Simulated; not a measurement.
# Magnetic state of GdTlSe2 from several starts

Wanted: the moments of GdTlSe2 and the energy of each order that was tried.

Program: an electronic-structure code. Level of theory: LDA with U = 6 eV on Gd f; plane-wave spin-polarised DFT, collinear, default PAW files, self-consistent single point. Results are calculated unless marked as measured.

In doubt: couplings from runs with rigid moments are approximate, which bears on exchange couplings and what follows from them.

## Step 1: The starting structure

Symmetry: R-3m, No. 166, trigonal system. The conventional cell has a = 4.216 Å, b = 4.216 Å, c = 23.176 Å, α = 90.00°, β = 90.00°, γ = 120.00°. Gd has 6 Se at 2.91 Å nearest. Nearest to Tl lie 6 Se at 3.33 Å. Nearest to Se lie 3 Gd at 2.91 Å and 3 Tl at 3.33 Å. Farther neighbours and most contacts between anions are not listed.

## Step 2: Run 1 (ferro +)

The density is converged from the given moments; the state reached depends on that start.

All moments start parallel, the simplest order.

input.yaml reads:

```yaml
crystal:
  lattice:
    - [2.1077795428, 1.2169270864, 7.7252867601]
    - [-2.1077795428, 1.2169270864, 7.7252867601]
    - [0.0, -2.4338541729, 7.7252867601]
  atoms:
    - { symbol: Gd, position: [0.5, 0.5, 0.5], spin: 7.0 }
    - { symbol: Tl, position: [0.0, 0.0, 0.0] }
    - { symbol: Se, position: [0.76467572, 0.76467572, 0.76467572] }
    - { symbol: Se, position: [0.23532428, 0.23532428, 0.23532428] }
magnetization:
  spin_polarized: true
kpoints:
  mp_grid: { grid: [8, 8, 8] }
hamiltonian:
  xc: lda
  hubbard:
    sites: [{ species: Gd, l: f, u_eff: 6.0 }]
    projectors: ortho-atomic
scf:
  occupations: { method: fermi_dirac, width: 0.05 }
  lower_state_search: "off"
checkpoint:
  write: ground.run
  compress: false
  write_wavefunctions: false
  write_every: 100000
```

Launch:

```console
dft run input.yaml --threads 4 --pin off --max-ram 8192MiB --backend cpu --events-out ev --progress --plain --runs-dir out
```

Numbers of over 12 decimals in the logs are rounded to 6 here.

The log of the run:

```text
basis.fft_grid_basis auto: the FFT boxes are laid along the combinations [[1, 0, -1], [0, 1, -1], [0, 0, 1]] of the cell's own vectors, 4.216, 4.216 and 8.100 Å long. The dense box has 30×30×60 points. Along the cell's own vectors, as sized, it would have 60×60×60, 4.00 times as many. Of the 12 symmetry operations that the crystal satisfies within crystal.symmetry.tolerance (time reversal apart; of a slab, those that [...]
Engine: dft, x86_64-unknown-linux-gnu
Pseudopotentials: kind: paw
Pseudopotential: Gd, paw, valence charge 18, recommended cutoff 420 eV (normal), Gd.paw
Pseudopotential: Tl, paw, valence charge 13, recommended cutoff 420 eV (normal), Tl.paw
Pseudopotential: Se, paw, valence charge 16, recommended cutoff 420 eV (normal), Se.paw
Functional definition: SPW92
  exchange = slater_x
  correlation = pw_c
Crystal: 4 atoms, lattice volume = 118.893 Å³
Basis set: ecut = 420 eV, 2305 PW (Γ), FFT grids on a1−a3, a2−a3, a3
Bands: 42, of which v1, the nominal top of the filled ones, is band 32 counted from 1 (31 counted from 0)
Symmetry: 12 space group operations
Space group: R-3m (ITA 166), of the structure as read, at distance tolerance 4.9e-5 Å
Magnetic group: BNS 166.97 (UNI 1327), of the structure as read, at distance tolerance 4.9e-5 Å
k-points: 65 of 512
Non-local potential: Gd, projectors of the file, l = 0: 3, l = 1: 2, l = 2: 2, l = 3: 3
Non-local potential: Tl, projectors of the file, l = 0: 2, l = 1: 2, l = 2: 2, l = 3: 1
Non-local potential: Se, projectors of the file, l = 0: 2, l = 1: 2, l = 2: 3, l = 3: 1
PAW form: soft (Blöchl's): semilocal exchange-correlation on the pseudo side does not see the compensation charge
PAW frozen core: Gd, regenerated for the run's functional, and the local potential with it (the file was generated under x = pbe(κ = 0.804, μ = 0.219515), c = pbe(β = 0.066725))
PAW frozen core: Tl, regenerated for the run's functional, and the local potential with it (the file was generated under x = pbe(κ = 0.804, μ = 0.219515), c = pbe(β = 0.066725))
PAW frozen core: Se, regenerated for the run's functional, and the local potential with it (the file was generated under x = pbe(κ = 0.804, μ = 0.219515), c = pbe(β = 0.066725))
PAW one-centre angular grid: Gd, 590 points (default); XC on 64 Gauss nodes
PAW one-centre angular grid: Tl, 590 points (default); XC on 64 Gauss nodes
PAW one-centre angular grid: Se, 590 points (default); XC on 64 Gauss nodes
Initial density: superposition of atomic densities (chi_scale 0.1, normalization cell, long waves kept (reshape's long-wave potential 0.15 eV rms))
Starting moments: Σ|m| = 7 μB on 1 of 4 sites
Initial wavefunctions: pseudopotential atomic-orbital guess
Functional: x = slater, c = lda
SCF iter   1: F=—  HF=-31051.317995 eV  |F-HF|=—  |Δ(HF+E_count)|=         —  Δρ=3.69e-1 (↑1.50e-1 ↓3.69e-1)  dr2=4.50e2  dr2_m=1.61e1  M=2.003 μB ∫|m|=2.014 μB  β_m=0.30  ethr=3.10e-3  ⟨swp⟩=6.0  Hψ=19093  notcnv=0
preconditioner: auto → Kerker (q_TF=auto, 2.454 Å⁻¹)  [metal: Δε(μ)=0.003 eV  Ē_g=10.055 eV  σ=0.050 eV  W_gap=0.02  n_scr=30 (ndim 8)  ℏωp=21.0 eV  f_vac=0.009  D(μ)=12.08/eV (n_scr^D=148)]
spin=Collinear: Kerker preconditioning applied to the charge; magnetization (m = ρ↑ − ρ↓) channel mixes plain (no charge-response kernel on spin).
SCF iter   2: F=—  HF=-31104.947833 eV  |F-HF|=—  |Δ(HF+E_count)|=    5.36e1  Δρ=4.53e-1 (↑4.53e-1 ↓2.48e-1)  dr2=5.80e2  dr2_m=1.32e1  M=1.134 μB ∫|m|=1.182 μB  β_m=0.30  ethr=3.10e-3  ⟨swp⟩=11.1  Hψ=24436  notcnv=0  defer=415
SCF iter   3: F=—  HF=-31042.674019 eV  |F-HF|=—  |Δ(HF+E_count)|=    6.23e1  Δρ=2.31e-1 (↑1.54e-1 ↓2.31e-1)  dr2=8.11e0  dr2_m=4.02e1  M=7.000 μB ∫|m|=7.203 μB  β_m=1.00  ethr=3.10e-3  ⟨swp⟩=5.6  Hψ=16193  notcnv=2  defer=211
SCF iter   4: F=—  HF=-31033.234001 eV  |F-HF|=—  |Δ(HF+E_count)|=    9.44e0  Δρ=2.81e-2 (↑1.65e-2 ↓2.81e-2)  dr2=3.05e0  dr2_m=3.82e-1  M=6.963 μB ∫|m|=7.182 μB  β_m=1.00  ethr=3.10e-3  ⟨swp⟩=4.9  Hψ=13900  notcnv=0  defer=505
SCF iter   5: F=—  HF=-31042.553259 eV  |F-HF|=—  |Δ(HF+E_count)|=    9.32e0  Δρ=2.41e-1 (↑2.91e-2 ↓2.41e-1)  dr2=1.01e2  dr2_m=1.33e1  M=4.005 μB ∫|m|=4.286 μB  β_m=0.30  ethr=3.10e-3  ⟨swp⟩=3.9  Hψ=12858  notcnv=0  defer=477
SCF iter   6: F=—  HF=-31042.073996 eV  |F-HF|=—  |Δ(HF+E_count)|=   4.79e-1  Δρ=6.74e-2 (↑4.58e-2 ↓6.74e-2)  dr2=1.41e0  dr2_m=3.43e0  M=7.000 μB ∫|m|=7.140 μB  β_m=1.00  ethr=3.10e-3  ⟨swp⟩=5.1  Hψ=13700  notcnv=0  defer=184
SCF iter   7: F=—  HF=-31042.273245 eV  |F-HF|=—  |Δ(HF+E_count)|=   1.99e-1  Δρ=1.42e-2 (↑1.07e-2 ↓1.42e-2)  dr2=1.10e0  dr2_m=3.87e-3  M=7.000 μB ∫|m|=7.214 μB  β_m=1.00  ethr=2.24e-3  ⟨swp⟩=3.0  Hψ=9127  notcnv=0  defer=236
SCF iter   8: F=—  HF=-31043.539997 eV  |F-HF|=—  |Δ(HF+E_count)|=    1.27e0  Δρ=6.85e-3 (↑6.85e-3 ↓6.70e-3)  dr2=2.67e-1  dr2_m=1.75e-4  M=7.000 μB ∫|m|=7.245 μB  β_m=0.30  ethr=1.74e-3  ⟨swp⟩=3.7  Hψ=11459  notcnv=0  defer=252
Mixer restart at iter 8: flushing history
spin-set hold released at iteration 8 (site moments contracting): the magnetisation degrees of freedom join the quasi-Newton model from the next iteration; the mixer history was flushed
SCF iter   9: F=—  HF=-31044.201742 eV  |F-HF|=—  |Δ(HF+E_count)|=   6.62e-1  Δρ=4.27e-3 (↑4.22e-3 ↓4.27e-3)  dr2=1.19e-1  dr2_m=7.77e-4  M=7.000 μB ∫|m|=7.237 μB  β_m=0.65  ethr=4.25e-4  ⟨swp⟩=3.4  Hψ=10379  notcnv=0  defer=273
SCF iter  10: F=—  HF=-31045.023532 eV  |F-HF|=—  |Δ(HF+E_count)|=   8.22e-1  Δρ=4.92e-3 (↑4.92e-3 ↓1.14e-3)  dr2=5.01e-2  dr2_m=4.69e-3  M=7.000 μB ∫|m|=7.216 μB  β_m=0.55  ethr=1.88e-4  ⟨swp⟩=4.2  Hψ=11512  notcnv=0  defer=255
SCF iter  11: F=—  HF=-31044.971647 eV  |F-HF|=—  |Δ(HF+E_count)|=   5.19e-2  Δρ=7.05e-4 (↑7.05e-4 ↓6.97e-4)  dr2=6.70e-3  dr2_m=1.79e-4  M=7.000 μB ∫|m|=7.220 μB  β_m=0.77  ethr=7.95e-5  ⟨swp⟩=4.0  Hψ=11665  notcnv=0  defer=242
SCF iter  12: F=—  HF=-31044.970830 eV  |F-HF|=—  |Δ(HF+E_count)|=   8.17e-4  Δρ=3.13e-4 (↑3.13e-4 ↓3.13e-4)  dr2=2.14e-3  dr2_m=1.07e-5  M=7.000 μB ∫|m|=7.222 μB  β_m=0.89  ethr=1.06e-5  ⟨swp⟩=1.7  Hψ=5888  notcnv=0  defer=241
SCF iter  13: F=—  HF=-31044.970436 eV  |F-HF|=—  |Δ(HF+E_count)|=   3.94e-4  Δρ=7.21e-5 (↑6.79e-5 ↓7.21e-5)  dr2=9.59e-5  dr2_m=7.14e-7  M=7.000 μB ∫|m|=7.223 μB  β_m=0.94  ethr=3.40e-6  ⟨swp⟩=2.5  Hψ=6289  notcnv=0  defer=241
SCF iter  14: F=—  HF=-31044.970434 eV  |F-HF|=—  |Δ(HF+E_count)|=   1.52e-6  Δρ=2.83e-5 (↑2.30e-5 ↓2.83e-5)  dr2=9.24e-6  dr2_m=3.77e-8  M=7.000 μB ∫|m|=7.223 μB  β_m=0.97  ethr=1.52e-7  ⟨swp⟩=2.2  Hψ=9438  notcnv=0  defer=237
SCF iter  15: F=—  HF=-31044.970433 eV  |F-HF|=—  |Δ(HF+E_count)|=   6.44e-7  Δρ=1.81e-5 (↑1.81e-5 ↓1.71e-5)  dr2=3.75e-6  dr2_m=5.16e-9  M=7.000 μB ∫|m|=7.223 μB  β_m=0.78  ethr=1.47e-8  ⟨swp⟩=2.0  Hψ=9341  notcnv=0  defer=237
SCF iter  16: F=—  HF=-31044.970430 eV  |F-HF|=—  |Δ(HF+E_count)|=   3.04e-6  Δρ=7.91e-6 (↑7.91e-6 ↓7.82e-6)  dr2=1.08e-6  dr2_m=2.81e-10  M=7.000 μB ∫|m|=7.223 μB  β_m=0.89  ethr=5.95e-9  ⟨swp⟩=2.0  Hψ=9322  notcnv=0  defer=237
SCF iter  17: F=—  HF=-31044.970430 eV  |F-HF|=—  |Δ(HF+E_count)|=   2.83e-8  Δρ=2.94e-6 (↑2.91e-6 ↓2.94e-6)  dr2=1.56e-7  dr2_m=4.75e-11  M=7.000 μB ∫|m|=7.223 μB  β_m=0.95  ethr=1.72e-9  ⟨swp⟩=2.0  Hψ=9328  notcnv=0  defer=237
SCF iter  18: F=-31044.970430 eV  HF=-31044.970430 eV  |F-HF|=6.56e-9  |Δ(HF+E_count)|=   7.25e-8  Δρ=1.25e-6 (↑1.20e-6 ↓1.25e-6)  dr2=1.79e-8  dr2_m=2.19e-11  M=7.000 μB ∫|m|=7.223 μB  ethr=1.59e-10  ⟨swp⟩=11.5  Hψ=22565  notcnv=0
SCF 1 converged in 18 iterations: F = -31044.970430 eV  dr2 = 1.79e-8
  greatest PAW one-centre occupation: 1.000 electrons in one spin orbital (limit 2), on the Se atom at site 3 (counted from 0), in its partial waves of l = 2
SCF converged after 18 iterations
Magnetization: 7.0000 μB (35.0000 up, 28.0000 down)
Absolute magnetization: 7.2187 μB (∫|ρ↑−ρ↓|, with the PAW one-centre terms)
Spin contamination: 0.0123 ħ² per cell (⟨S²⟩ above its minimum at these occupations)
Per-site moments (μB) at R_I (Å): [(7.008484, 1.199486), (-0.00815324, 1.373266), (-0.038524, 1.199486), (-0.038524, 1.199486)]
Free energy (F): -31044.970430 eV
Harris-Foulkes:  -31044.970430 eV  (|F-HF|=6.56e-9)
Internal energy: -31044.970429 eV  (E = F + TS)
E sigma→0 (E₀):  -31044.970429 eV
Entropy (-TS):   -0.000002 eV (-0.000 meV/atom)
Fermi energy:    9.019126 eV
--- Per-component energies (eV) ---
  E_band       = -879.387784
  E_kinetic    = 974.212284
  E_local      = -8693.925345  (includes V_loc(G=0)·N_el)
  E_nonlocal   = -565.104701
  E_hartree    = 3985.675393
  E_xc         = -668.932581
  E_vxc        = -594.220028  (∫ρ·V_xc dr)
  E_hubbard    = 0.143049  (on-site DFT+U / exact-exchange correction)
  E_vhub       = -20.816645  (the Hubbard potential's part of the band-sum identity)
  E_paw        = -19763.902552  (= ΣΔE_a)
  E_vpaw       = 49.114102  (= ΣTr[D̂ρ^β])
  E_aug_tail   = -0.001150  (compensation charges beyond the density's cutoff)
  E_ewald      = -6318.707022
  E_core_change = 5.572197  (= ΣΔE_core)
  E_smearing   = -0.000002  (= −TS)
  E_closure    = 0.000000  (closes the sum)
  Σ components = -31044.970430   (vs F -31044.970430, Δ=0.00e0)
Occupation matrices written to <dir>
```

Wall time 27 s (4 threads of Intel Xeon Platinum 8259CL at 2.50GHz (Skylake/Cascade Lake), shared host); peak memory 0.9 GiB.

Site moment by atom:

| atom | site moment (μB) |
| --- | --- |
| Gd1 | 7.01 |
| Tl2 | -0.01 |
| Se3 | -0.04 |
| Se4 | -0.04 |

The run ends ferromagnetic, with moments up to 7.01 μB.

## Step 3: Run 2 (antiferro q=(0,0,1/2) +−)

Wavevectors q are in fractions of the reciprocal vectors of the first cell as typed.

Opposed moments come next; the k mesh has the same density, so that energies compare.

The cell is doubled to 8 atoms to hold this order.

input.yaml, the sections that differ from step 2:

```yaml
crystal:
  lattice:
    - [2.1077795428, 1.2169270864, 7.7252867601]
    - [-2.1077795428, 1.2169270864, 7.7252867601]
    - [0.0, -4.8677083458, 15.4505735202]
  atoms:
    - { symbol: Gd, position: [0.5, 0.5, 0.25], spin: 7.0 }
    - { symbol: Gd, position: [0.5, 0.5, 0.75], spin: -7.0 }
    - { symbol: Tl, position: [0.0, 0.0, 0.0] }
    - { symbol: Tl, position: [0.0, 0.0, 0.5] }
    - { symbol: Se, position: [0.76467572, 0.76467572, 0.38233786] }
    - { symbol: Se, position: [0.76467572, 0.76467572, 0.88233786] }
    - { symbol: Se, position: [0.23532428, 0.23532428, 0.11766214] }
    - { symbol: Se, position: [0.23532428, 0.23532428, 0.61766214] }
kpoints:
  mp_grid: { grid: [8, 8, 4] }
# magnetization, hamiltonian, scf, checkpoint: as in step 2
```

The log of the run:

```text
[...]
Crystal: 8 atoms, lattice volume = 237.786 Å³
Basis set: ecut = 420 eV, 4647 PW (Γ), FFT grids on a1−a2, a2, −a1−a2+a3
Bands: 84, of which v1, the nominal top of the filled ones, is band 63 counted from 1 (62 counted from 0)
Symmetry: 4 space group operations
[...]
k-points: 78 of 256
[...]
Starting moments: Σ|m| = 14 μB on 2 of 8 sites
Starting magnetic order: antiferromagnet; a translation exchanges its spin sublattices: spin-degenerate at every k-point
[...]
SCF iter   1: F=—  HF=-62102.708333 eV  |F-HF|=—  |Δ(HF+E_count)|=         —  Δρ=2.76e-1 (↑2.76e-1 ↓2.76e-1)  dr2=8.78e2  dr2_m=3.00e1  M=0.000 μB ∫|m|=3.776 μB  β_m=0.30  ethr=3.10e-3  ⟨swp⟩=5.7  Hψ=22345  notcnv=0  defer=2
[...]
SCF iter  18: F=-62089.944668 eV  HF=-62089.944668 eV  |F-HF|=1.66e-8  |Δ(HF+E_count)|=   7.43e-8  Δρ=9.48e-7 (↑9.48e-7 ↓9.48e-7)  dr2=3.34e-8  dr2_m=9.26e-12  M=0.000 μB ∫|m|=14.367 μB  ethr=7.94e-11  ⟨swp⟩=13.8  Hψ=34231  notcnv=0
SCF 1 converged in 18 iterations: F = -62089.944668 eV  dr2 = 3.34e-8
[...]
SCF converged after 18 iterations
Magnetization: 0.0000 μB (63.0000 up, 63.0000 down)
Absolute magnetization: 14.3659 μB (∫|ρ↑−ρ↓|, with the PAW one-centre terms)
[...]
Per-site moments (μB) at R_I (Å): [(7.014442, 1.199486), (-7.014442, 1.199486), (4.666276526118417e-16, 1.373266), (-3.9695993826027836e-16, 1.373266), (-0.012037, 1.199486), (0.012037, 1.199486), (-0.012037, 1.199486), (0.012037, 1.199486)]
Free energy (F): -62089.944668 eV
[...]
Internal energy: -62089.944668 eV  (E = F + TS)
E sigma→0 (E₀):  -62089.944668 eV
Entropy (-TS):   -0.000001 eV (-0.000 meV/atom)
Fermi energy:    9.061983 eV
[...]
Occupation matrices written to <dir>
```

It took 71 s on 4 threads; peak memory 2.5 GiB.

Site moment by atom:

```csv
atom,site moment (μB)
Gd1,7.01
Gd2,-7.01
Tl3,0.00
Tl4,0.00
Se5,-0.01
Se6,0.01
Se7,-0.01
Se8,0.01
```

The run ends antiferromagnetic, with moments up to 7.01 μB, 0.476 meV an atom below the first run in free energy.

## Step 4: Ranking

Lowest of the starts tried; no proof of the ground state. Ranking, by row:

```
             typed order        final state  order kept  energy over the lowest (meV an atom)  energy (meV a magnetic atom)  largest moment (μB)  net moment (μB a cell)  atoms
antiferro q=(0,0,1/2) +-  antiferromagnetic         yes                                     0                             0                7.014                       0      8
                 ferro +      ferromagnetic         yes                                 0.476                         1.904                7.008                       7      4
```

## Step 5: Summary of results

| Item | Value |
| --- | --- |
| lowest state found | antiferromagnetic (typed antiferro q=(0,0,1/2) +−) |
| largest site moment in that state | 7.01 μB |
| net moment a cell in that state | 0 μB |
| next state | ferromagnetic, 1.90 meV a magnetic atom higher |

In words: Of the runs that finished, the antiferromagnetic state from the start «antiferro q=(0,0,1/2) +−» lies lowest, with moments up to 7.01 μB, 1.9 meV a magnetic atom below the next, a ferromagnetic state. The two lowest states lie so close that the mesh, the functional or spin–orbit coupling could swap them. The moments on Gd change by no more than 1 % between the orders, so they keep their size. A coupling run on the lowest state with moments reads a negative rotation (-0.26 meV a cell at q = (0.38, -0.38, 0.00) of its cell, a point of a coarse mesh), so another order, collinear or not, may lie lower; for orders in the ranking the self-consistent energies outweigh this reading.

To bear in mind: Only 2 distinct collinear end states were compared; further patterns, canted and longer-period orders are not in the ranking. The cell is a computed entry of a database, at its computed volume; whether it is the phase that this substance takes at low temperature was not checked, so the results belong to this structure alone. The program's own search for lower states was off in the run that this rests on. The 4f shell is half filled, so it carries no orbital moment to first order.

[Logs and program files are shortened in this print: banners, set-up blocks, solver, clock and traceback lines can be left out without a mark of their own.]

[Logs are printed without paths, hosts, clocks, repeated set-up lines and the standing remarks that a program may print on its own settings, such as how far it seeks lower states.]

[Hosts, paths, dates, database ids (printed as entryN), source tags and the programs' standing remarks are cut or masked in the printed files.]

[Where a cell is said to come from a database of computed structures, the database is the Materials Project.]
